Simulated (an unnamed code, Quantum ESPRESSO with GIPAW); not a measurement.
# CaSO4·2H2O: which site gives which 1H line?

The values are calculated: DFT, PBEsol, plane-wave PAW (pslibrary 1.0.0 recipes), scalar-relativistic, GIPAW shieldings (Quantum ESPRESSO with GIPAW, a patched development version). Shifts follow from reference lines fitted to measured solids with this functional and these files. 1H: δ = (29.71 − σ) / 1.204, zero at TMS, fitted to 11 measured values, from Ca(BH4)2, Ca(OH)2, CsH2PO4, LiBH4, LiH, MgH2, NaH, NaOH and NH4H2PO4, with a scatter of 0.61 ppm r.m.s., with σ taken with the shape term of a sphere (7.7 ppm here). Kinds of site that fitted badly were split off after the misses were seen, so the scatter is that of the points kept. Spans are on the shift scale.

```
Ca S O H
1.0
     3.14344   -7.60655    0.00000
     3.14344    7.60655    0.00000
    -2.31800    0.00000    5.18539
Ca S O H
2 2 12 8
Cartesian
  1.4049 5.0452 3.8890
  2.5639 -5.0452 1.2963
  1.4049 -2.5979 3.8890
  2.5639 2.5979 1.2963
  1.1213 -1.0431 0.4144
  4.0066 -1.0431 2.1783
  2.8476 1.0431 4.7710
  -0.0377 1.0431 3.0071
  0.4890 -3.4433 4.7096
  2.3208 -3.4433 3.0685
  3.4798 3.4433 0.4758
  1.6480 3.4433 2.1169
  0.5255 -1.7488 3.0193
  2.2844 -1.7488 4.7587
  3.4434 1.7488 2.1660
  1.6845 1.7488 0.4267
  1.3200 -0.0775 0.4542
  3.8079 -0.0775 2.1385
  2.6489 0.0775 4.7312
  0.1610 0.0775 3.0469
  0.9933 -1.3440 1.3520
  4.1346 -1.3440 1.2407
  2.9756 1.3440 3.8334
  -0.1657 1.3440 3.9447
```

The cell is an entry of the Crystallography Open Database. The coordinates shown are those after relaxation (atoms relaxed).

The H sites:

```
site  atom no.  atoms in cell  site symmetry                       surroundings  bonds (Å)
H(1)        17              4              1  bound to O, H bond to O at 1.86 Å      0.987
H(2)        21              4              1  bound to O, H bond to O at 1.78 Å      0.993
```

The lines, in order of position:

```
line  δ_iso (ppm)  relative area  span (ppm)  skew
   A         4.96              1       22.90  0.86
   B         3.94              1       21.61  0.90
```

Simulated spectrum: 1H MAS at 25 kHz, 14.1 T (600.3 MHz), lines broadened by 0.5 ppm; rigid lattice, with dipolar and J couplings left out. Its lines over 1.5 % of the strongest:

```
δ (ppm)  area
   4.96  1.00
   3.94  1.00
```

Q: Assign the lines to the sites.

By the calculation: A is H(2) (bound to O, H bond to O at 1.78 Å); B is H(1) (bound to O, H bond to O at 1.86 Å). The shorter the hydrogen bond, the less shielded the proton, as is usual.

Measured cost of this study's runs, whether or not they are used above (PBEsol, CaH4SO6, 24 atoms, k-mesh 3×3×3, cutoff 55 Ry), all on 4 MPI ranks of Arm Neoverse V1, shared host:

| program | run | wall time |
| --- | --- | --- |
| Quantum ESPRESSO | SCF | 7.7 min |
| Quantum ESPRESSO's gipaw.x | NMR shieldings | 39 min |

Each time is that of one step. Some steps read the files of earlier runs, which need not all be listed here.

[Banner, clock, file and message-heading lines were taken out of the pw.x and gipaw.x logs.]

[Logs are printed without paths, hosts, clocks, repeated set-up lines and the standing remarks that a program may print on its own settings, such as how far it seeks lower states.]

[Hosts, paths, dates, database ids (printed as entryN), source tags and the programs' standing remarks are cut or masked in the printed files.]

[This study's Quantum ESPRESSO runs used a patched development version (8.0dev).]
